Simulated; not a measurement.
# GaN (F-43m): N_i (4-fold void), q = 0, part 2 of 2

How does the lattice of GaN (F-43m) respond to N_i (4-fold void) at charge 0, and which states lie at the filling edge? The model is a cell of 54 host atoms with 1 N put in.

Plane-wave PAW DFT, r2SCAN and HSE06; relaxation and single points of a defect supercell.

So far. Step 2 (Relaxation, r2SCAN): Among the atoms that came to bonding distance: N18–N55 1.36 Å (from 1.95).

**3. Levels and charges at this geometry**

Level of this step: plane-wave PAW DFT, r2SCAN; single point of a supercell; PAW set soft_1.

This run also reports how far each state near the gap is spread, and the spin density at the nuclei.

Contents of q0_M1.semi/input.yaml:

```yaml
crystal:
  checkpoint: "../q0_M1.relax.run"
  host: checkpoint
basis:
  ecutwfc: 500
  xc_grid: 2
hamiltonian:
  xc: r2scan
  pseudopotentials: { kind: paw, paw: { folder: soft_1 } }
kpoints:
  mp_grid: { grid: [2, 2, 2], shift: [0.5, 0.5, 0.5] }
magnetization:
  spin_polarized: true
  initial_magnetization: 1
  spin_locking: { lock_magnetization: hard }
scf:
  occupations: { method: fixed }
  max_iter: 60
output:
  forces: true
  charged_corrections:
    epsilon: 6.0
    static_epsilon: 10.56
    defect_position: [0.166667, 0.833333, 0.833333]
  eigenvalues: true
  eigenstates: { localisation: true }
  efg: {}
checkpoint:
  read: "../q0_M1.relax.run"
  write: "../q0_M1.semi.run"
  compress: false
  write_wavefunctions: false
  write_every: 100000
```

On the command line:

```bash
> dft run input.yaml --threads 32 --pin off --max-ram 84787MiB --backend cuda --events-out ev --progress --plain --runs-dir out --max-vram 78GiB
```

Numbers of over 12 decimals in the logs are rounded to 6 here.

What it wrote:

```text
[...]
crystal.checkpoint: the structure is that of <dir>, a `relax` run, at its step 18: its result, under r2scan at a charge of 0 e; 55 atoms read, 0 with a starting moment; crystal.structure_sha256 for this input is
[...]
device memory: the entry about to start is reckoned to put 18.5 GiB on a device that reports 182.5 GiB free (of which the cap on the GPU budget leaves the run 78.0 GiB)
GPU FFT provider: cuFFT
GPU libraries: cuBLAS 13.8.1, cuFFT 12.4.0, cuSOLVER 12.3.2
GPU matrix products: emulated (plane waves: as basis.precision tells), large ones in fixed point in workspaces of 1.00 GiB
Crystal: 55 atoms, lattice volume = 614.353 Å³
Basis set: ecut = 500 eV, 15593 PW (Γ), exchange–correlation on 144×144×144 points (8 copies of the dense FFT grid, shifted against one another)
Bands: 301, of which v1, the nominal top of the filled ones, is band 246 counted from 1 (245 counted from 0)
Symmetry: 1 space group operations
[...]
k-points: 4 of 8 (time reversal used)
[...]
Stability of the state it starts from, as read at its close in the collinear treatment: not read, because the mixer in use, unlike msr1, does not test its closes by its own steps (another_mixer); its run was given moments
Starting moments: Σ|m| = 1 μB on 55 of 55 sites; this step starts from the density that it was given
[...]
GPU buffer pool allocated for 373248 grid points (all kernels)
GPU transforms: local potential and band sums: pruned to the plane-wave sphere, on 72×72×72
[...]
SCF iter   1: F=—  HF=-113141.703120 eV  |Δ(HF+E_count)|=         —  Δρ=1.84e-6 (↑1.75e-6 ↓1.84e-6)  dr2=4.47e-8  dr2_τ=3.48e-10  dr2_m=4.19e-11  M=1.000 μB ∫|m|=1.146 μB  Hψ=5954
[...]
SCF iter   2: F=-113141.703120 eV  HF=-113141.703120 eV  |Δ(HF+E_count)|=   1.99e-8  Δρ=1.40e-6 (↑1.35e-6 ↓1.40e-6)  dr2=2.81e-8  dr2_τ=2.01e-10  dr2_m=1.06e-11  M=1.000 μB ∫|m|=1.146 μB  Hψ=4408
SCF 1 converged in 2 iterations: F = -113141.703120 eV  dr2 = 2.81e-8
[...]
this state was not tested for a lower state beside it, because the mixer in use, unlike msr1, does not test its closes by its own steps (another_mixer; see scf.mixing.algorithm and scf.lower_state_search)
SCF converged after 2 iterations
Magnetization: 1.0000 μB (246.0000 up, 245.0000 down)
Absolute magnetization: 1.1500 μB (∫|ρ↑−ρ↓|, with the PAW one-centre terms)
[...]
Per-site moments (μB) at R_I (Å): [(-8.966260292362408e-5, 0.801315), (-0.000174178, 0.802087), (-7.315211564374387e-5, 0.800064), [... 6 left out ...]
Free energy (F): -113141.703120 eV
[...]
Internal energy: -113141.703120 eV  (E = F + TS)
E sigma→0 (E₀):  -113141.703120 eV
Fermi energy:    11.200700 (↑ 10.987713, ↓ 11.200700) eV
[...]
--- Forces (eV/Å), atoms counted from 1 ---
  atom   1  Ga    -0.00178237    -0.00044878    -0.00010736
  atom   2  N     -0.00029872     0.00030630    -0.00001885
  [... 2 atoms left out ...]
  atom   5  Ga    -0.00598355    -0.00164284     0.00106014
  atom   6  N     -0.00328342     0.00266865    -0.00021599
  [... 49 more lines of this table ...]
  max |Σ_I F_I| component: 1.44e-3 eV/Å
--- PAW observables at the nuclei: V_zz in 10²¹ V/m², potentials from the cell's mean, atoms counted from 1 ---
  atom   1  Ga V_zz =    +0.896909   η = 0.6183   by run symmetry: allowed
            electrostatic potential = -4135.375489 V   contact ρ = 191345.162471 e/Å³   contact ρ_s (e/Å³): all electrons -0.042652, valence -0.042024
  [...]
--- Band table (eV; the first three rows and the last of 8) ---
[...]
```

The job ended after 5 s (1 × NVIDIA GB200 with 32 threads of Arm Neoverse V2, shared host; peak memory 3 GiB).

States next to the filling edge at the first k-point, on the run's own zero (eigenstates.tsv). The participation number counts the atoms that a state is spread over, of 55; bands count from 0.

| spin | band | energy (eV) | occupation | participation | largest share on | share |
| --- | --- | --- | --- | --- | --- | --- |
| down | 239 | 8.846 | 1.00 | 32.2 | N6 | 0.06 |
| down | 240 | 8.983 | 1.00 | 35.5 | N20 | 0.05 |
| down | 241 | 9.008 | 1.00 | 35.3 | N12 | 0.05 |
| down | 242 | 9.439 | 1.00 | 34.0 | N22 | 0.04 |
| down | 243 | 9.454 | 1.00 | 34.6 | N36 | 0.04 |
| down | 244 | 10.939 | 1.00 | 4.0 | N55 | 0.44 |
| down | 245 | 12.136 | 0.00 | 3.2 | N18 | 0.52 |
| down | 246 | 12.426 | 0.00 | 53.0 | N10 | 0.02 |
| down | 247 | 13.936 | 0.00 | 40.4 | Ga17 | 0.08 |
| down | 248 | 14.103 | 0.00 | 51.5 | Ga35 | 0.03 |
| down | 249 | 14.218 | 0.00 | 47.1 | Ga9 | 0.04 |
| up | 240 | 8.950 | 1.00 | 34.8 | N20 | 0.05 |
| up | 241 | 8.993 | 1.00 | 35.4 | N20 | 0.04 |
| up | 242 | 9.423 | 1.00 | 33.7 | N28 | 0.04 |
| up | 243 | 9.430 | 1.00 | 33.8 | N22 | 0.04 |
| up | 244 | 10.243 | 1.00 | 4.8 | N18 | 0.37 |
| up | 245 | 10.730 | 1.00 | 3.9 | N55 | 0.45 |
| up | 246 | 12.416 | 0.00 | 53.1 | N54 | 0.02 |
| up | 247 | 13.927 | 0.00 | 40.5 | Ga17 | 0.08 |
| up | 248 | 14.092 | 0.00 | 51.4 | Ga35 | 0.03 |
| up | 249 | 14.205 | 0.00 | 46.9 | Ga9 | 0.04 |
| up | 250 | 14.291 | 0.00 | 48.8 | N10 | 0.03 |

Under r2SCAN at the first k-point of a 2×2×2 shifted mesh, the highest filled state is spin down, spread over 4 of 55 atoms, and the lowest empty one, 1.20 eV above it, is spin down, spread over 3 of 55 atoms.

The largest moments in the atoms' spheres: N18 0.34, N55 0.09, N14 0.02, N6 0.02, N16 0.02, N12 0.02 μB.

Isotropic hyperfine couplings from the contact spin densities (Fermi contact term with core polarisation, no dipolar part), the largest:

| atom | isotope | distance from the centre (Å) | contact spin density (e/Å³) | A (MHz) |
| --- | --- | --- | --- | --- |
| Ga13 | 69Ga | 2.28 | 1.46 | 232.0 |
| Ga5 | 69Ga | 2.28 | 1.45 | 231.8 |
| Ga17 | 69Ga | 4.16 | -0.622 | -99.2 |
| Ga35 | 69Ga | 2.39 | -0.398 | -63.5 |
| N18 | 14N | 2.49 | 0.868 | 41.5 |
| Ga11 | 69Ga | 3.91 | 0.112 | 17.9 |
| Ga15 | 69Ga | 3.91 | 0.112 | 17.8 |
| N55 | 14N | 1.32 | 0.161 | 7.7 |
| Ga9 | 69Ga | 5.02 | -0.0474 | -7.6 |
| N16 | 14N | 4.85 | 0.156 | 7.5 |

**4. Levels and charges at this geometry, HSE06**

Exact exchange opens the gap and lessens the self-interaction that spreads bound carriers; this run is a single point, since a relaxation would cost many times more. This run also reports how far each state near the gap is spread, and the spin density at the nuclei.

q0_M1.hybm/input.yaml, as its differences from q0_M1.semi/input.yaml of step 3:

```diff
@@ -4,6 +4,6 @@
 basis:
-  ecutwfc: 500
+  ecutwfc: 420
   xc_grid: 2
 hamiltonian:
-  xc: r2scan
+  xc: hse06
   pseudopotentials: { kind: paw, paw: { folder: soft_1 } }
@@ -28,4 +28,3 @@
 checkpoint:
-  read: "../q0_M1.relax.run"
-  write: "../q0_M1.semi.run"
+  write: "../q0_M1.hybm.run"
   compress: false
```

What it wrote:

```text
[...]
davidson cushion auto → on  (no smearing: the cushion is to keep the highest requested band from converging to the state above it; pin scf.eigensolver.cushion to override)
[...]
Crystal: 55 atoms, lattice volume = 614.353 Å³
Basis set: ecut = 420 eV, 12039 PW (Γ), exchange–correlation on 128×128×128 points (8 copies of the dense FFT grid, shifted against one another)
Bands: 301, of which v1, the nominal top of the filled ones, is band 246 counted from 1 (245 counted from 0)
Symmetry: 1 space group operations
[...]
k-points: 4 of 8 (time reversal used)
[...]
Starting moments: Σ|m| = 1 μB on 1 of 55 sites
[...]
SCF iter   2: F=—  HF=-112913.002074 eV  |Δ(HF+E_count)|=    1.83e1  Δρ=2.82e-2 (↑2.79e-2 ↓2.82e-2)  dr2=8.93e0  dr2_m=1.29e-1  M=1.000 μB ∫|m|=1.065 μB  Hψ=5849
[...]
Absolute magnetization: 1.1390 μB (∫|ρ↑−ρ↓|, with the PAW one-centre terms)
[...]
Per-site moments (μB) at R_I (Å): [(-7.092266669764227e-5, 0.801315), (-0.000147409, 0.802087), (-6.430043073696776e-5, 0.800064), [... 6 left out ...]
Free energy (F): -112924.987934 eV
[...]
Internal energy: -112924.987934 eV  (E = F + TS)
E sigma→0 (E₀):  -112924.987934 eV
Fermi energy:    10.559426 (↑ 10.342270, ↓ 10.559426) eV
[...]
--- Forces (eV/Å), atoms counted from 1 ---
  atom   1  Ga    -0.00731171     0.00196392     0.00232720
  atom   2  N      0.00409676     0.00048846     0.00018094
  [... 2 atoms left out ...]
  atom   5  Ga     0.00048360    -0.01410442     0.01870156
  atom   6  N     -0.00941224    -0.01406867    -0.01023930
  [... 49 more lines of this table ...]
  max |Σ_I F_I| component: 2.18e-4 eV/Å
[...]
atom   1  Ga V_zz =    +0.933822   η = 0.6464   by run symmetry: allowed
[...]
--- Band table (eV; the first three rows and the last of 8) ---
[...]
[key lines of the parts left out:]
Magnetization: 1.0000 μB (246.0000 up, 245.0000 down)
```

Wall time 28 s (1 × NVIDIA GB200 with 32 threads); peak memory 4.1 GiB; 4.1 min of CPU time.

Under HSE06 at a 2×2×2 shifted mesh the largest force component on this structure is 0.47 eV/Å, so it isn't at rest in these settings.

Under HSE06 at the first k-point of a 2×2×2 shifted mesh, the highest filled state is spin down, spread over 4 of 55 atoms, and the lowest empty one, 2.26 eV above it, is spin down, spread over 3 of 55 atoms.

The largest moments in the atoms' spheres: N18 0.34, N55 0.09, N14 0.02, N6 0.02, N16 0.02, N12 0.02 μB.

Contact couplings A = (2/3) μ0 ge μB gN μN ρs / (2S h), for each element's most abundant magnetic isotope:

| atom | isotope | distance from the centre (Å) | contact spin density (e/Å³) | A (MHz) |
| --- | --- | --- | --- | --- |
| Ga13 | 69Ga | 2.28 | 1.36 | 217.5 |
| Ga5 | 69Ga | 2.28 | 1.36 | 217.3 |
| Ga17 | 69Ga | 4.16 | -0.593 | -94.5 |
| Ga35 | 69Ga | 2.39 | -0.387 | -61.8 |
| N18 | 14N | 2.49 | 0.645 | 30.9 |

From the caveats of place-levels on the HSE06 run of this state at a 2×2×2 shifted mesh, each cut to its opening words:

- charge 0 (1 μB): it set out from the moments of a save, which an earlier run chose
- charge 0 (1 μB): flagged: stability check not made

**5. Results**

```json
{
  "charge": "0",
  "total moment": "1.00 μB, locked in the input",
  "energy gained in the first finished relaxation of this state as set up": "7.13 eV, from the start as set up",
  "largest displacement from the places given at the start (r2SCAN)": "1.31 Å",
  "neighbours of N55 (r2SCAN)": "N 1.36, Ga 1.87, Ga 1.87, Ga 2.24, N 2.72, N 2.72 Å",
  "highest filled state at the first k-point (r2SCAN, 2×2×2 shifted mesh)": "spin down, spread over 4 of 55 atoms",
  "lowest empty state at the first k-point (r2SCAN, 2×2×2 shifted mesh)": "1.20 eV above it, spin down, spread over 3 of 55 atoms",
  "largest moment in an atom's sphere (r2SCAN, 2×2×2 shifted mesh)": "0.34 μB on N18, 2.5 Å from the centre",
  "largest contact hyperfine coupling (r2SCAN, 2×2×2 shifted mesh)": "232 MHz (69Ga, Ga13)",
  "highest filled state at the first k-point (HSE06, 2×2×2 shifted mesh)": "spin down, spread over 4 of 55 atoms",
  "lowest empty state at the first k-point (HSE06, 2×2×2 shifted mesh)": "2.26 eV above it, spin down, spread over 3 of 55 atoms",
  "largest moment in an atom's sphere (HSE06, 2×2×2 shifted mesh)": "0.34 μB on N18, 2.5 Å from the centre"
}
```

In words: At charge 0 the cell relaxes by 7.13 eV from its start (a figure that depends in part on that start) in its first finished relaxation; after the last one (r2SCAN) atoms stand up to 1.31 Å from the places given at the start; at the first k-point (r2SCAN, 2×2×2 shifted mesh) the highest filled state is spread over 4 of 55 atoms and the lowest empty one lies 1.20 eV above it. place-levels (HSE06) holds charge 0 at 1 μB, and puts (+1/0) at 2.27 eV and (0/−1) at 2.83 eV above the valence top, with a gap of 3.00 eV. The energy fell by 7.134 eV from the randomly displaced start; against the sites as typed, N55 ends farthest off, by 1.31 Å. N55 ends 1.32 Å from where it was put, so the defect's name tells the start alone. What this leaves open (r2SCAN results): r2SCAN makes the gap too small and tends to spread out bound carriers.

[Logs are printed without paths, hosts, clocks, repeated set-up lines and the standing remarks that a program may print on its own settings, such as how far it seeks lower states.]

[Hosts, paths, dates, database ids (printed as entryN), source tags and the programs' standing remarks are cut or masked in the printed files.]

[A defect's name tells the site on which it was built; relaxed atoms can leave that site.]

[For some hosts the program warned that the k-mesh of the response run may be too coarse for force constants and the static dielectric constant; such warnings are not shown here.]
